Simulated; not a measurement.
# Lattice dynamics of SmB2 (P6/mmm)

How does SmB2 (P6/mmm) vibrate, and is this structure a minimum?

Main program and level: unnamed code; DFT PBEsol, scalar-relativistic, plane waves, PAW.

In doubt: a part-filled 4f shell, where there is one, can sit in one of many states (steps 2, 3, 4, 5, 7), so energies may not be the lowest and differences between runs may mislead; derivatives with an open 4f shell can jump between states (steps 2, 3, 4, 5, 7), which bears on forces and vibrations; warnings of the run leave room for a lower electronic state (steps 4, 5), so energies may not be the lowest and differences between runs may mislead.

## 1. The starting structure

The structure is hexagonal, space group P6/mmm (No. 191). Conventional cell: a = 3.310 Å, b = 3.310 Å, c = 4.019 Å, α = 90.00°, β = 90.00°, γ = 120.00°. Sm has 12 B at 2.77 Å nearest. Nearest to B lie 3 B at 1.91 Å and 6 Sm at 2.77 Å. Farther neighbours are not listed.

## 2. A magnetic order at the starting cell, 3 atoms

Phonons depend on the magnetic state, so simple orders are compared first, at the starting cell. This run starts ferromagnetic.

input.yaml

```yaml
crystal:
  lattice:
    - [3.31, 0.0, 0.0]
    - [-1.655, 2.8665440865, 0.0]
    - [0.0, 0.0, 4.019]
  atoms:
    - { symbol: Sm, position: [0.0, 0.0, 0.0], spin: 5.0 }
    - { symbol: B, position: [0.3333333333, 0.6666666667, 0.5] }
    - { symbol: B, position: [0.6666666667, 0.3333333333, 0.5] }
kpoints:
  mp_grid: { grid: [12, 12, 8] }
hamiltonian:
  xc: pbesol
scf:
  occupations: { method: gaussian, width: 0.05 }
  max_iter: 100
output:
  forces: true
  stress: true
  eigenvalues: true
  populations: true
magnetization:
  spin_polarized: true
```

Run with:

```bash
$ dft run input.yaml --threads 4 --pin off --max-ram 14336MiB --backend cpu --events-out ev --progress --plain --runs-dir out
```

Numbers of over 12 decimals in the logs are rounded to 6 here.

The program printed:

```text
[...]
k-point 94 ↓: bands = [... 7 lower, 13.9081, 13.9081, 16.8135, 16.9095, 16.9828, 16.9828, 17.0364, 17.0364, ... 4 higher]
--- Löwdin populations: 3 sites ---
  site symbol       q [e]    m [muB]
     0     Sm     15.8225     5.7858
     1      B      3.0765    -0.0324
     2      B      3.0765    -0.0324
  spilling = 0.001113 (of n_electrons = 22.000000)
[key lines of the parts left out:]
SCF converged after 18 iterations
Magnetization: 5.7279 μB (13.8639 up, 8.1361 down)
Free energy (F): -8450.953711 eV
Fermi energy:    13.567179 eV
P = ⅓ Tr σ = -5.6679 GPa (-56.679 kbar)
```

It took 10 s on 4 threads of Arm Neoverse V1, shared host; peak memory 0.39 GiB; 35 s of CPU time.

Numbers from this step:

* magnetization: 5.728 μB
* absolute magnetization: 5.896 μB
* site moments: 5.364, -0.02276, -0.02276 μB
* pressure: -5.668 GPa
* volume per atom: 12.71 Å³
* gap on the k-mesh: 0 eV

The cell carries a net spin moment of 5.73 μB and an absolute one of 5.90 μB.

## 3. A magnetic order at the starting cell, 6 atoms

Phonons depend on the magnetic state, so simple orders are compared first, at the starting cell. This run starts antiferromagnetic, q = (0.5, 0.5, 0.5).

System of this step: SmB2 (P6/mmm). The structure is hexagonal, space group P6/mmm (No. 191). The conventional cell has a = 3.310 Å, b = 3.310 Å, c = 4.019 Å, α = 90.00°, β = 90.00°, γ = 120.00°. Sm has 12 B at 2.77 Å nearest. Nearest to B lie 3 B at 1.91 Å and 6 Sm at 2.77 Å. Farther neighbours are not listed.

input.yaml, the sections that differ from step 2:

```yaml
crystal:
  lattice:
    - [-1.655, -2.8665440865, 0.0]
    - [1.655, -2.8665440865, -4.019]
    - [1.655, -2.8665440865, 4.019]
  atoms:
    - { symbol: Sm, position: [0.0, 0.5, 0.5], spin: -5.0 }
    - { symbol: Sm, position: [0.0, 0.0, 0.0], spin: 5.0 }
    - { symbol: B, position: [0.6666666667, 0.0833333333, 0.5833333333] }
    - { symbol: B, position: [0.6666666667, 0.5833333333, 0.0833333333] }
    - { symbol: B, position: [0.3333333333, 0.4166666667, 0.9166666667] }
    - { symbol: B, position: [0.3333333333, 0.9166666667, 0.4166666667] }
kpoints:
  mp_grid: { grid: [10, 10, 10] }
# hamiltonian, scf, output, magnetization: as in step 2
```

The program printed:

```text
Warning: where an SCF of this run starts from atoms to list the orders of its open shells, Sm (site 0, from 0) starts with -5.22 μB on its 4f shell, in the place of the -5.00 μB that the deck gives it: an open f shell starts with all that it can hold by Hund's first rule. To start from spheres of the given moment, type scf.initial_density.shell_occupations: []
[...]
--- Löwdin populations: 6 sites ---
  site symbol       q [e]    m [muB]
     0     Sm     15.8224    -5.5329
     1     Sm     15.8223     5.5328
     2      B      3.0762    -0.0000
     3      B      3.0762    -0.0000
     4      B      3.0762    -0.0000
     5      B      3.0762    -0.0000
  spilling = 0.001145 (of n_electrons = 44.000000)
[key lines of the parts left out:]
SCF converged after 20 iterations
Magnetization: -0.0000 μB (22.0000 up, 22.0000 down)
Free energy (F): -16901.819391 eV
Fermi energy:    13.482473 eV
P = ⅓ Tr σ = -6.4602 GPa (-64.602 kbar)
```

It took 3.6 min on 4 threads; peak memory 3.5 GiB.

The cell carries a net spin moment of 0.00 μB and an absolute one of 11.03 μB, so the moments cancel.

## 4. A magnetic order at the starting cell, 6 atoms (run 2)

Phonons depend on the magnetic state, so simple orders are compared first, at the starting cell. This run starts antiferromagnetic, q = (0, 0, 0.5).

input.yaml, the sections that differ from step 3:

```yaml
crystal:
  lattice:
    - [1.655, 2.8665440865, 0.0]
    - [-1.655, 2.8665440865, 0.0]
    - [0.0, 0.0, 8.038]
  atoms:
    - { symbol: Sm, position: [0.0, 0.0, 0.0], spin: 5.0 }
    - { symbol: Sm, position: [0.0, 0.0, 0.5], spin: -5.0 }
    - { symbol: B, position: [0.3333333333, 0.3333333334, 0.25] }
    - { symbol: B, position: [0.3333333333, 0.3333333334, 0.75] }
    - { symbol: B, position: [0.6666666667, 0.6666666666, 0.25] }
    - { symbol: B, position: [0.6666666667, 0.6666666666, 0.75] }
kpoints:
  mp_grid: { grid: [12, 12, 4] }
# hamiltonian, scf, output, magnetization: as in step 3
```

The program printed:

```text
[...]
Crystal: 6 atoms, lattice volume = 76.267 Å³
Basis set: ecut = 420 eV, 1515 PW (Γ), exchange–correlation on 48×48×108 points (8 copies of the dense FFT grid, shifted against one another)
Bands: 36, of which v1, the nominal top of the filled ones, is band 22 counted from 1 (21 counted from 0)
[...]
--- Löwdin populations: 6 sites ---
  site symbol       q [e]    m [muB]
     0     Sm     15.8104     5.6177
     1     Sm     15.8104    -5.6176
     2      B      3.0824    -0.0000
     3      B      3.0824    -0.0000
     4      B      3.0824    -0.0000
     5      B      3.0824    -0.0000
  spilling = 0.001128 (of n_electrons = 44.000000)
[key lines of the parts left out:]
SCF converged after 22 iterations
Magnetization: 0.0000 μB (22.0000 up, 22.0000 down)
Free energy (F): -16901.860406 eV
Fermi energy:    13.505786 eV
P = ⅓ Tr σ = -5.6161 GPa (-56.161 kbar)
```

Wall time 25 s (4 threads); peak memory 0.55 GiB; 93 s of CPU time.

The cell carries a net spin moment of 0.00 μB and an absolute one of 11.29 μB, so the moments cancel.

## 5. A magnetic order at the starting cell, 6 atoms (run 3)

Phonons depend on the magnetic state, so simple orders are compared first, at the starting cell. This run starts antiferromagnetic, q = (0.5, 0.5, 0).

input.yaml, the sections that differ from step 4:

```yaml
crystal:
  lattice:
    - [1.655, 2.8665440865, 0.0]
    - [0.0, 0.0, 4.019]
    - [4.965, -2.8665440865, 0.0]
  atoms:
    - { symbol: Sm, position: [0.0, 0.0, 0.0], spin: 5.0 }
    - { symbol: Sm, position: [0.5, 0.0, 0.5], spin: -5.0 }
    - { symbol: B, position: [0.5, 0.5, 0.8333333333] }
    - { symbol: B, position: [0.0, 0.5, 0.3333333333] }
    - { symbol: B, position: [0.5, 0.5, 0.1666666667] }
    - { symbol: B, position: [1.0, 0.5, 0.6666666667] }
kpoints:
  mp_grid: { grid: [8, 8, 6] }
# hamiltonian, scf, output, magnetization: as in step 4
```

The program printed:

```text
[...]
Crystal: 6 atoms, lattice volume = 76.267 Å³
Basis set: ecut = 420 eV, 1477 PW (Γ), exchange–correlation on 48×54×80 points (8 copies of the dense FFT grid, shifted against one another)
Bands: 36, of which v1, the nominal top of the filled ones, is band 22 counted from 1 (21 counted from 0)
Symmetry: 8 space group operations
[...]
--- Löwdin populations: 6 sites ---
  site symbol       q [e]    m [muB]
     0     Sm     15.8257     5.5648
     1     Sm     15.8258    -5.5648
     2      B      3.0746    -0.0246
     3      B      3.0746     0.0246
     4      B      3.0746    -0.0246
     5      B      3.0746     0.0246
  spilling = 0.001135 (of n_electrons = 44.000000)
[key lines of the parts left out:]
SCF converged after 21 iterations
Magnetization: -0.0000 μB (22.0000 up, 22.0000 down)
Free energy (F): -16901.850281 eV
Fermi energy:    13.503038 eV
P = ⅓ Tr σ = -6.6402 GPa (-66.402 kbar)
```

The job ended after 33 s (4 threads; peak memory 0.7 GiB).

The cell carries a net spin moment of 0.00 μB and an absolute one of 11.10 μB, so the moments cancel.

## 6. The orders compared

An antiferromagnetic start is carried into the relaxation if it ends more than 3 meV per atom below the ferromagnetic start.

This step gave:

* start carried on: ferromagnetic

Orders, by row:

```csv
starting order,atoms,energy from the first start (meV/atom),largest moment (μB),gap on mesh (eV),net moment of the cell (μB),order kept
ferromagnetic,3,0,5.36,0,5.73,yes
"antiferromagnetic, q = (0.5, 0.5, 0.5)",6,13.8,5.25,0,0,yes
"antiferromagnetic, q = (0, 0, 0.5)",6,7.7,5.3,0,0,yes
"antiferromagnetic, q = (0.5, 0.5, 0)",6,8.6,5.27,0,0,yes
```

The start carried on is the ferromagnetic one.

## 7. Bringing the structure to rest

The cell and atoms are relaxed, since residual forces and stress would shift the frequencies.

System of this step: SmB2 (P6/mmm). It takes space group P6/mmm (No. 191, hexagonal). The conventional cell has a = 3.310 Å, b = 3.310 Å, c = 4.019 Å, α = 90.00°, β = 90.00°, γ = 120.00°. Nearest to Sm lie 12 B at 2.77 Å. Nearest to B lie 3 B at 1.91 Å and 6 Sm at 2.77 Å. Farther neighbours are not listed.

input.yaml, the sections that differ from step 5:

```yaml
crystal:
  lattice:
    - [3.31, 0.0, 0.0]
    - [-1.655, 2.8665440865, 0.0]
    - [0.0, 0.0, 4.019]
  atoms:
    - { symbol: Sm, position: [0.0, 0.0, 0.0], spin: 5.89 }
    - { symbol: B, position: [0.3333333333, 0.6666666667, 0.5] }
    - { symbol: B, position: [0.6666666667, 0.3333333333, 0.5] }
kpoints:
  mp_grid: { grid: [15, 15, 10] }
scf:
  occupations: { method: gaussian, width: 0.1 }
relax:
  adjacent_minimum: "off"
  f_tol: 0.005
  max_steps: 80
  cell: { stress_tol: 0.05 }
# hamiltonian, output, magnetization: as in step 5
```

The program printed:

```text
[...]
Crystal: 3 atoms, lattice volume = 38.133 Å³
Basis set: ecut = 420 eV, 745 PW (Γ), exchange–correlation on 48×48×54 points (8 copies of the dense FFT grid, shifted against one another)
Bands: 19, of which v1, the nominal top of the filled ones, is band 11 counted from 1 (10 counted from 0)
Symmetry: 24 space group operations
[...]
k-points: 162 of 2250
[...]
Starting moments: Σ|m| = 5.89 μB on 1 of 3 sites
[...]
SCF iter   1: F=—  HF=-8451.401948 eV  |F-HF|=—  |Δ(HF+E_count)|=         —  Δρ=4.00e-2 (↑4.00e-2 ↓2.44e-2)  dr2=2.07e0  dr2_m=7.40e-2  M=5.455 μB ∫|m|=5.522 μB  β_m=0.30  ethr=3.10e-3  ⟨swp⟩=5.2  Hψ=27514  notcnv=0
[...]
SCF iter  13: F=-8450.975939 eV  HF=-8450.975939 eV  |F-HF|=1.95e-9  |Δ(HF+E_count)|=   3.66e-9  Δρ=1.98e-6 (↑1.98e-6 ↓2.98e-7)  dr2=1.80e-9  dr2_m=3.39e-10  M=5.729 μB ∫|m|=5.900 μB  ethr=3.06e-11  ⟨swp⟩=4.8  Hψ=23837  notcnv=0
the search or the solves at the SCF's close seem to have found levels that the self-consistency loop had missed (the run counts 1). By its estimate they hold under 1e-12 electrons; where the run keeps them, the occupations were computed again with them
SCF 1 converged in 13 iterations: F = -8450.975939 eV  dr2 = 1.80e-9
[...]
relax step   1: F+E_penalty+E_count = -8450.97593879 eV  Δ(F+E_penalty+E_count) = +0.000e0 eV  max|allowed force component| = 2.220e-16 eV/Å  Δτ_max = 0.0000 Å  P = -5.449 GPa  Ω = 38.133 Å³  (13 SCF iters, dr2 threshold 1.00e-7 eV, accepted)
Crystal: 3 atoms, lattice volume = 36.648 Å³
[...]
SCF iter  11: F=-8451.036324 eV  HF=-8451.036325 eV  |F-HF|=1.48e-7  |Δ(HF+E_count)|=   3.13e-8  Δρ=2.10e-5 (↑2.10e-5 ↓2.18e-6)  dr2=1.46e-7  dr2_m=3.76e-8  M=5.702 μB ∫|m|=5.899 μB  ethr=9.37e-11  ⟨swp⟩=2.3  Hψ=20692  notcnv=0
SCF 2 converged in 11 iterations: F = -8451.036324 eV  dr2 = 1.46e-7
relax step   2: F+E_penalty+E_count = -8451.03632438 eV  Δ(F+E_penalty+E_count) = -6.039e-2 eV  max|allowed force component| = 4.163e-16 eV/Å  Δτ_max = 0.0000 Å  P = -0.734 GPa  Ω = 36.648 Å³  energy of the carried Pulay correction = +1.153e-3 eV  (11 SCF iters, dr2 threshold 3.00e-7 eV, accepted)
Crystal: 3 atoms, lattice volume = 36.502 Å³
[...]
SCF iter   9: F=-8451.038163 eV  HF=-8451.038164 eV  |F-HF|=1.55e-7  |Δ(HF+E_count)|=   6.28e-8  Δρ=2.09e-5 (↑2.09e-5 ↓1.52e-6)  dr2=1.50e-7  dr2_m=3.64e-8  M=5.703 μB ∫|m|=5.908 μB  ethr=8.32e-11  ⟨swp⟩=2.1  Hψ=21372  notcnv=0
SCF 3 converged in 9 iterations: F = -8451.038163 eV  dr2 = 1.50e-7
relax step   3: F+E_penalty+E_count = -8451.03816336 eV  Δ(F+E_penalty+E_count) = -1.839e-3 eV  max|allowed force component| = 3.516e-16 eV/Å  Δτ_max = 0.0000 Å  P = -0.263 GPa  Ω = 36.502 Å³  energy of the carried Pulay correction = +1.266e-3 eV  (9 SCF iters, dr2 threshold 3.00e-7 eV, accepted)
[...]
relax step   4: F+E_penalty+E_count = -8451.03843514 eV  Δ(F+E_penalty+E_count) = -2.718e-4 eV  max|allowed force component| = 2.220e-16 eV/Å  Δτ_max = 0.0000 Å  P = +0.183 GPa  Ω = 36.386 Å³  energy of the carried Pulay correction = +1.360e-3 eV  (8 SCF iters, dr2 threshold 3.00e-7 eV, accepted)
[...]
relax step   5: F+E_penalty+E_count = -8451.03842478 eV  Δ(F+E_penalty+E_count) = +1.036e-5 eV  max|allowed force component| = 1.480e-16 eV/Å  Δτ_max = 0.0000 Å  P = -0.000 GPa  Ω = 36.434 Å³  energy of the carried Pulay correction = +1.321e-3 eV  (9 SCF iters, dr2 threshold 1.32e-7 eV, accepted)
Basis set: ecut = 420 eV, 745 PW (Γ), exchange–correlation on 48×48×60 points (8 copies of the dense FFT grid, shifted against one another)
[...]
SCF iter   8: F=-8451.037349 eV  HF=-8451.037349 eV  |F-HF|=5.46e-12  |Δ(HF+E_count)|=  1.82e-12  Δρ=1.74e-7 (↑1.74e-7 ↓1.85e-8)  dr2=1.05e-11  dr2_m=2.58e-12  M=5.698 μB ∫|m|=5.902 μB  ethr=1.00e-12  ⟨swp⟩=3.9  Hψ=22260  notcnv=0
SCF 6 converged in 8 iterations: F = -8451.037349 eV  dr2 = 1.05e-11
relax step   6: F+E_penalty+E_count = -8451.03734942 eV  Δ(F+E_penalty+E_count) = +1.075e-3 eV  max|allowed force component| = 2.961e-16 eV/Å  Δτ_max = 0.0000 Å  P = -0.023 GPa  Ω = 36.434 Å³  stress off target by 3.35e-2 GPa  SCF on the basis re-selected at this cell (its energy is not comparable with the rows above)  (8 SCF iters)
basis re-selected at this cell: Δ(F+E_penalty+E_count) = +1.075e-3 eV, ΔP = -0.023 GPa vs the last step (what re-selecting the basis moved, of the pressure what is left beyond the Pulay correction that the steps carried, after the strain that the cell walked since its last selection, with what the two solves' SCF thresholds leave and, on support functions, any second-order correction that the steps lacked; it is no measure of the basis error at this ecutwfc). The dense FFT grid was sized anew with the basis: this SCF ran on 24×24×30 points, the steps before it on 24×24×27, so part of this shift can come from that change (see relax.cell in the input reference). [rest of the remark cut]
SCF converged after 8 iterations
Magnetization: 5.6983 μB (13.8492 up, 8.1508 down)
Absolute magnetization: 5.9032 μB (∫|ρ↑−ρ↓|, with the PAW one-centre terms)
[...]
Per-site moments (μB) at R_I (Å): [(5.369647, 1.137455), (-0.031115, 0.764373), (-0.031115, 0.764373)]
Free energy (F): -8451.037349 eV
[...]
Internal energy: -8450.985264 eV  (E = F + TS)
E sigma→0 (E₀):  -8451.011306 eV
Entropy (-TS):   -0.052086 eV (-17.362 meV/atom)
Fermi energy:    14.309519 eV
[...]
--- Stress (GPa, compression-positive) ---
       -0.033475      -0.000000      -0.000000
       -0.000000      -0.033475       0.000000
       -0.000000       0.000000      -0.001615
  P = ⅓ Tr σ = -0.0229 GPa (-0.229 kbar)
--- Band table (eV; the first three rows and the last of 324) ---
  k-point 0 ↑: bands = [... 7 lower, 13.5939, 13.9297, 13.9297, 14.0175, 14.0175, 14.0297, 14.0297, 14.2468, ... 4 higher]
  k-point 1 ↑: bands = [... 7 lower, 13.5936, 13.7900, 13.7900, 14.0259, 14.0259, 14.2370, 14.2370, 14.2468, ... 4 higher]
  k-point 2 ↑: bands = [... 7 lower, 13.6654, 13.6654, 13.7477, 14.0491, 14.0491, 14.2468, 14.5604, 14.5604, ... 4 higher]
  k-point 161 ↓: bands = [... 7 lower, 14.8308, 14.8308, 17.4819, 17.6442, 17.6442, 17.7583, 17.7751, 17.7751, ... 4 higher]
--- Relaxed structure (5 steps of the walk, 5 accepted, 1 SCFs on fresh bases) ---
  F+E_penalty+E_count = -8451.03734942 eV   max|allowed force component| = 2.961e-16 eV/Å   (the final SCF, on the basis selected at the relaxed cell)
  cell:  # Å, volume = 36.4341 Å³
    - [3.209536, 0, 0]
    - [-1.604768, 2.779540, 0]
    - [0, 0, 4.084072]
  atoms:
    - { symbol: Sm, position: [0, 0, 0] }
    - { symbol: B, position: [0.333333, 0.666667, 0.500000] }
    - { symbol: B, position: [0.666667, 0.333333, 0.500000] }
--- Löwdin populations: 3 sites ---
  site symbol       q [e]    m [muB]
     0     Sm     15.8370     5.7950
     1      B      3.0689    -0.0514
     2      B      3.0689    -0.0514
  spilling = 0.001150 (of n_electrons = 22.000000)
```

It took 33 s on 4 threads; peak memory 0.52 GiB.

The steps of the relaxation:

```csv
step,energy less that of the first step (eV),largest force component (eV/Å),pressure (GPa),volume (Å³)
1,0.0000,0.0000,-5.45,38.13
2,-0.0604,0.0000,-0.73,36.65
3,-0.0622,0.0000,-0.26,36.50
4,-0.0625,0.0000,0.18,36.39
5,-0.0625,0.0000,0.00,36.43
6*,-0.0614,0.0000,-0.02,36.43
```

Relaxation steps marked * repeat the geometry before them on a plane-wave basis chosen anew for their cell, so energy and pressure can jump there.

The run keeps the 24 symmetry operations that it works with, so distortions that break them were not tested.

```csv
"conventional cell, symmetrised",before,after,change
a (Å),3.310,3.210,-3.0 %
b (Å),3.310,3.210,-3.0 %
c (Å),4.019,4.084,+1.6 %
volume (Å³/atom),12.71,12.14,-4.5 %
```

Final coordinates:

```xyz
3
Lattice="3.2095 0.0000 0.0000 -1.6048 2.7795 0.0000 0.0000 0.0000 4.0841" Properties=species:S:1:pos:R:3 pbc="T T T"
Sm    0.0000    0.0000    0.0000
B     0.0000    1.8530    2.0420
B     1.6048    0.9265    2.0420
```

This step gave:

* magnetization: 5.698 μB
* absolute magnetization: 5.903 μB
* site moments: 5.370, -0.03112, -0.03112 μB
* pressure: -0.02286 GPa
* volume per atom: 12.14 Å³

In this step the volume went from 12.71 to 12.14 Å³/atom.

(Continued in part 2 of 3.)

[Logs are printed without paths, hosts, clocks, repeated set-up lines and the standing remarks that a program may print on its own settings, such as how far it seeks lower states.]

[Hosts, paths, dates, database ids (printed as entryN), source tags and the programs' standing remarks are cut or masked in the printed files.]
